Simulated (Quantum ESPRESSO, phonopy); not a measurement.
## Ge: free energy at 300 K against volume, fitted and tested on a withheld row

System: Ge, 2 Ge in the cell, space group Fd-3m. From the study “Ge (Fd-3m): phonons against volume”.

Method: DFT PBEsol, scalar-relativistic, plane waves, GBRV ultrasoft pseudopotentials (Quantum ESPRESSO 7.5). Settings shared by all rows: cutoff 45 Ry. The q-mesh is coarse, and the expansion can converge slowly with it. This functional closes the gap of a crystal that is a semiconductor, so the runs use smearing; on a Γ-centred mesh partly filled states at the band edge can then soften the optical modes and make the results hang on the k-mesh, which was not tested here. The printed pressures lie 0.15 GPa below −dE/dV of the same runs on average, in a series that spans 5.2 GPa: energy and stress disagree, as they do when the basis is incomplete, so the pressures are not converged.

Results; the value marked ? is withheld:

| volume (Å³/atom) | free energy at 300 K (meV/atom) |
| --- | --- |
| 22.097 | 7.32 |
| 22.439 | 2.79 |
| 22.781 | 0.50 |
| 23.122 | 0.39 |
| 23.464 | ? |
| 23.92 | 7.45 |

Q: Fit the rows given and predict the free energy at 300 K at volume = 23.464 Å³/atom.

**Law.** Energy against volume follows the Birch–Murnaghan form, which is a polynomial in the Eulerian strain: second order (which fixes B′ at 4), a parabola in t = (V/23.122)^(−2/3) − 1. In symbols, E = c0 + c1 t + c2 t², with free energy at 300 K in meV/atom.

**Fit.** Least squares on 5 rows gives c0 = 0.37804, c1 = -87.55 and c2 = 10225.2.

| volume (Å³/atom) | t | computed | fit | computed − fit |
| --- | --- | --- | --- | --- |
| 22.097 | 0.03069 | 7.32 | 7.322 | -0.002 |
| 22.439 | 0.02019 | 2.79 | 2.779 | 0.011 |
| 22.781 | 0.0099543 | 0.50 | 0.520 | -0.020 |
| 23.122 | 0 | 0.39 | 0.378 | 0.012 |
| 23.92 | -0.022366 | 7.45 | 7.451 | -0.001 |

The slope vanishes at t = 0.004281, so the minimum lies at V = 23.122 × (1 + t)^(−3/2) = 22.97 Å³/atom. There B = V d²E/dV² = (4/9)(1 + t)² (d²E/dt²) / V = 63.9 GPa.

**Prediction.** At volume = 23.464 Å³/atom, t = -0.0097408, so the law predicts 2.201 meV/atom. The computed value is 2.23 meV/atom, 0.029 above the prediction. The row lies between fitted rows, so this is an interpolation. The miss is 2.5 times the rms residual of the fit, 0.012.

Measured cost of this study's runs, whether or not they are used above (Quantum ESPRESSO's pw.x, PBEsol, Ge, cutoff 45 Ry), all on 8 MPI ranks of Arm Neoverse V2, shared host:

| run | atoms | k-mesh | supercell | runs | wall time |
| --- | --- | --- | --- | --- | --- |
| SCF | 2 | 6×6×6 | – | 1 | 1.9 s |
| cell relaxation | 2 | 12×12×12 | – | 1 | 20 s |
| SCF | 2 | 12×12×12 | – | 6 | 5 to 6.3 s each |
| SCF | 16 in the unit cell | 5×5×5 | 2×2×2 | 4 | 6.2 to 6.6 min each |
| SCF | 16 in the unit cell | 6×6×6 | 2×2×2 | 2 | 11 min each |

[Hosts, paths, dates, database ids (printed as entryN), source tags and the programs' standing remarks are cut or masked in the printed files.]

[A step with changed settings may run another functional than the one named; its input shows which.]
